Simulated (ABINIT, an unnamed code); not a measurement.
# Bi2O3 (R-3c): G0W0 with ABINIT, start to end, part 3 of 3

How does a plane-wave GW calculation on Bi2O3 (R-3c) run from the first input to the gap?

ABINIT 10.8.3; PBEsol and many-body steps on it, plane waves. Known limits of the many-body steps: not at the basis limit; no spin-orbit coupling; coarse k mesh.

So far. Step 4 (Empty states on the mesh, 2×2×2 mesh, 470 bands): On this mesh the gap is 2.379 eV. The earlier step found 2.237 eV, so this mesh misses an edge. Step 5 (Screening, 2×2×2 mesh, 428 bands, screening to 217.7 eV): Local fields lower ε∞ by 13 %. On a Γ-centred mesh this coarse the value itself is usually too large, while a short band sum pulls it down.

## 6. Self-energy, 2×2×2 mesh, 428 bands, screening to 217.7 eV

The self-energy is evaluated for the states that the input lists, and the levels follow from it, in one-shot runs by the linearised quasiparticle equation.

This step: G0W0 on PBEsol, plane waves, norm-conserving pseudopotentials.

The input, run.abi:

```
acell 3*1.0 Angstrom
rprim 
  3.168184929186 1.829152421708 4.617593938700
  -3.168184929186 1.829152421708 4.617593938700
  0.000000000000 -3.658304843416 4.617593938700
ntypat 2
znucl 83 8
natom 10
typat 1 1 1 1 2 2 2 2 2 2
xred 
  0.865141990000 0.865141990000 0.865141990000
  0.634858010000 0.634858010000 0.634858010000
  0.365141990000 0.365141990000 0.365141990000
  0.134858010000 0.134858010000 0.134858010000
  0.502239760000 0.997760240000 0.250000000000
  0.250000000000 0.502239760000 0.997760240000
  0.997760240000 0.250000000000 0.502239760000
  0.002239760000 0.750000000000 0.497760240000
  0.750000000000 0.497760240000 0.002239760000
  0.497760240000 0.002239760000 0.750000000000
pp_dirpath "pseudos"
pseudos "Bi.upf, O.upf"
ecut 42
ngkpt 2 2 2
nshiftk 1
shiftk 0 0 0
kptopt 1
chksymbreak 0
istwfk *1
occopt 1
irdwfk 1
optdriver 4
nband 428
gwcalctyp 0
ecutsigx 42
symsigma 1
nkptgw 3
kptgw 
  0.0000000000 0.0000000000 0.0000000000
  0.5000000000 0.5000000000 0.0000000000
  0.5000000000 0.5000000000 0.5000000000
bdgw 
  63 66
  63 66
  63 66
ecuteps 8
irdscr 1
ppmodel 1
indata_prefix "in"
outdata_prefix "out"
tmpdata_prefix "tmp"
```

On the command line:

```
$ OMP_NUM_THREADS=1 mpirun -n 8 abinit run.abi > log
```

Numbers of over 12 decimals in the logs are rounded to 6 here.

What it wrote:

```text
.Version 10.8.3 of ABINIT. v10.8.2 released Aug 2026.

 Symmetries : space group R-3 c (#167); Bravais hR (rhombohedral)
[... echo of the input left out ...]
== DATASET  1 ==================================================================
-   mpi_nproc: 8, omp_nthreads: 1 (-1 if OMP is not activated)

--- !DatasetInfo
iteration_state: {dtset: 1, }
dimensions: {natom: 10, nkpt: 4, mband: 428, nsppol: 1, nspinor: 1, nspden: 1, mpw: 14120, }
cutoff_energies: {ecut:  42.0, pawecutdg:  -1.0, }
electrons: {nelect:   1.28000000E+02, charge:   0.00000000E+00, occopt:   1.00000000E+00, tsmear:   1.00000000E-02, }

 SIGMA: Calculation of the GW corrections

 Based on a program developped by R.W. Godby, V. Olevano, G. Onida, and L. Reining.
 Incorporated in ABINIT by V. Olevano, G.-M. Rignanese, and M. Torrent.
.Using double precision arithmetic ; gwpc =  8

[... cell and pseudopotentials left out ...]
--------------------------------------------------------------------------------

 ==== K-mesh for the wavefunctions ====
 Number of points in the irreducible wedge :     4
[... list of points left out ...]
 Together with 12 symmetry operations and time-reversal symmetry
 yields     8 points in the full Brillouin Zone.

 ==== Q-mesh for screening function ====
 Number of points in the irreducible wedge :     4
[... list of points left out ...]
 Together with 12 symmetry operations and time-reversal symmetry
 yields     8 points in the full Brillouin Zone.

 vcoul_init : cutoff-mode = AUXILIARY_FUNCTION
 q-points for optical limit:   1
     1)      0.000010    0.000020    0.000030
 setmesh: FFT mesh size selected  =    72x   72x   72
          total number of points  =       373248

 Number of electrons calculated from density =  128.0000; Expected =  128.0000
 average of density, n =  0.118137
 r_s =    1.2643
 omega_plasma =   33.1550 [eV]

 === KS Band Gaps ===
  >>>> For spin  1
   Minimum direct gap =   2.7622 [eV], located at k-point      :   0.5000  0.5000  0.5000
   Fundamental gap    =   2.3789 [eV], Top of valence bands at :   0.0000  0.0000  0.0000
                                       Bottom of conduction at :   0.5000  0.5000  0.0000
 SIGMA fundamental parameters:
 PLASMON POLE MODEL  1
 number of plane-waves for SigmaX                14101
 number of plane-waves for SigmaC and W           1127
 number of plane-waves for wavefunctions         14101
 number of bands                                   428
 number of independent spin polarizations            1
 number of spinorial components                      1
 number of k-points in IBZ                           4
 number of q-points in IBZ                           4
 number of symmetry operations                      12
 number of k-points in BZ                            8
 number of q-points in BZ                            8
 number of frequencies for dSigma/dE                 9
 frequency step for dSigma/dE [eV]                0.25
 number of omega for Sigma on real axis              0
 max omega for Sigma on real axis  [eV]           0.00
 zcut for avoiding poles [eV]                     0.10

 EPSILON^-1 parameters (SCR file):
 dimension of the eps^-1 matrix on file           1127
 dimension of the eps^-1 matrix used              1127
 number of plane-waves for wavefunctions         14101
 number of bands                                   428
 number of q-points in IBZ                           4
 number of frequencies                               2
 number of real frequencies                          1
 number of imag frequencies                          1

 matrix elements of self-energy operator (all in [eV])

 Perturbative Calculation

--- !SelfEnergy_ee
iteration_state: {dtset: 1, }
kpoint     : [   0.000,    0.000,    0.000, ]
spin       : 1
KS_gap     :    3.367
QP_gap     :    4.032
Delta_QP_KS:    0.665
data: !SigmaeeData |
     Band     E0 <VxcDFT>   SigX SigC(E0)      Z dSigC/dE  Sig(E)    E-E0       E
       63   7.460 -19.087 -22.818   3.808   0.779  -0.284 -19.027   0.059   7.519
       64   7.954 -19.880 -23.532   3.826   0.775  -0.290 -19.745   0.135   8.089
       65  11.320 -13.601  -9.271  -3.366   0.830  -0.205 -12.801   0.800  12.121
       66  11.320 -13.601  -9.271  -3.366   0.830  -0.205 -12.801   0.800  12.121

--- !SelfEnergy_ee
iteration_state: {dtset: 1, }
kpoint     : [   0.500,    0.500,    0.000, ]
spin       : 1
KS_gap     :    2.783
QP_gap     :    3.365
Delta_QP_KS:    0.582
data: !SigmaeeData |
     Band     E0 <VxcDFT>   SigX SigC(E0)      Z dSigC/dE  Sig(E)    E-E0       E
       63   7.487 -19.284 -22.830   3.645   0.779  -0.284 -19.207   0.077   7.565
       64   7.550 -19.338 -22.524   3.329   0.783  -0.277 -19.226   0.112   7.662
       65  10.333 -14.083 -10.371  -2.871   0.825  -0.212 -13.389   0.695  11.027
       66  10.503 -13.602  -9.568  -3.147   0.831  -0.203 -12.865   0.737  11.240

--- !SelfEnergy_ee
iteration_state: {dtset: 1, }
kpoint     : [   0.500,    0.500,    0.500, ]
spin       : 1
KS_gap     :    2.762
QP_gap     :    3.395
Delta_QP_KS:    0.633
data: !SigmaeeData |
     Band     E0 <VxcDFT>   SigX SigC(E0)      Z dSigC/dE  Sig(E)    E-E0       E
       63   7.663 -19.434 -23.183   3.855   0.777  -0.287 -19.351   0.083   7.746
       64   7.663 -19.434 -23.183   3.855   0.777  -0.287 -19.351   0.083   7.746
       65  10.425 -13.500  -9.462  -3.179   0.833  -0.201 -12.785   0.715  11.141
       66  10.425 -13.500  -9.462  -3.179   0.833  -0.201 -12.785   0.715  11.141

== END DATASET(S) ==============================================================
================================================================================

 -outvars: echo values of variables after computation  --------
           etotal      0.0000000000E+00
            nband         428
             nkpt           4
          spgroup         167
 [... the other variables as echoed above ...]

 Calculation completed.
```

This step gave:

```yaml
g0w0_gap_on_the_points_computed: 2.938 eV
starting_gap_on_the_mesh: 2.379 eV
k_of_the_valence_top: 0, 0, 0
k_of_the_conduction_bottom: 0.5, 0.5, 0
z_at_the_valence_top: 0.775
z_at_the_conduction_bottom: 0.825
least_direct_g0w0_gap_on_the_computed_points: 3.365 eV
```

The gap on the mesh goes from 2.38 eV to 2.94 eV, a correction of +0.56 eV. The start differs from the 2.24 eV found before because the two sample other k points.

Limits: finite bands, cutoff and mesh; no spin-orbit coupling; coarse k mesh. v1 is the top filled band, c1 the lowest empty one. Levels before and after the correction, in eV, zero at the valence-band top of each column:

```tsv
	conduction bottom	valence top
Kohn-Sham	2.38	0.00
G0W0	2.94	0.00
```

```tsv
	level	energy (eV)
Kohn-Sham	Γ v2	-0.494
Kohn-Sham	Γ v1	0.000
Kohn-Sham	Γ c1-c2	3.367
Kohn-Sham	(0.5 0.5 0) v2	-0.466
Kohn-Sham	(0.5 0.5 0) v1	-0.404
Kohn-Sham	(0.5 0.5 0) c1	2.379
Kohn-Sham	(0.5 0.5 0) c2	2.549
G0W0	Γ v2	-0.570
G0W0	Γ v1	0.000
G0W0	Γ c1-c2	4.032
G0W0	(0.5 0.5 0) v2	-0.524
G0W0	(0.5 0.5 0) v1	-0.427
G0W0	(0.5 0.5 0) c1	2.938
G0W0	(0.5 0.5 0) c2	3.151
```

## 8. Summary of results

* PBEsol gap: 2.19 eV, indirect
* G0W0 gap on the mesh: 2.94 eV
* G0W0 gap over the zone (rigid shift): 2.75 eV
* GW settings: 2×2×2 mesh, 428 bands, screening to 217.7 eV, Godby-Needs plasmon pole
* known limits: not at the basis limit; no spin-orbit coupling; coarse k mesh

What this shows: G0W0 moves the gap on the mesh from 2.38 eV to 2.94 eV (+0.56 eV), with Z of 0.78 and 0.82 at the edges. The mesh misses the band edges by 0.19 eV in all; a rigid shift gives 2.75 eV for the zone. Local fields lower the RPA ε∞ on this mesh from 7.89 to 6.89; a Γ-centred mesh this coarse tends to raise both, most where the direct gap is narrow, while a short band sum lowers them. Only 3 of the mesh's irreducible points were corrected, so a valley elsewhere could overtake. Bands and cutoff are finite, so the gap is not at the basis limit. The miss can reach some tenths of an eV and take either sign; the mesh is an error of its own. In the G0W0 run levels were corrected at 3 k points alone, so a gap called «on the mesh» is the least over those, and an edge elsewhere would be missed. A denser mesh or path gives a starting gap of 2.19 eV: the GW mesh misses a band edge, so its gaps are not the fundamental one. The 2×2×2 mesh is coarse for this cell, which bears on the long-range parts of exchange and screening. Where an edge is built on 6p states of lead, bismuth or thallium, scalar-relativistic gaps usually stand too wide, by a few tenths to over one eV. The many-body steps are scalar-relativistic: spin-orbit coupling is not in them.

[Paths, hosts, dates, memory and timing lines, banners, echoed tables and standing remarks are left out of the program output.]

[Logs are printed without paths, hosts, clocks, repeated set-up lines and the standing remarks that a program may print on its own settings, such as how far it seeks lower states.]

[Runs of the session that timed out or met a known fault of the program may be left out.]

[Hosts, paths, dates, database ids (printed as entryN), source tags and the programs' standing remarks are cut or masked in the printed files.]

[G0W0 gaps are taken among the corrected bands and points alone; a level outside them can change the order at an edge.]

[Where the unnamed code stands beside ABINIT at settings called matched, ABINIT's density can come from a denser mesh and the files from another edition; pairs whose starting gaps differed by over 0.03 eV were left out, so agreement reads better than it is.]
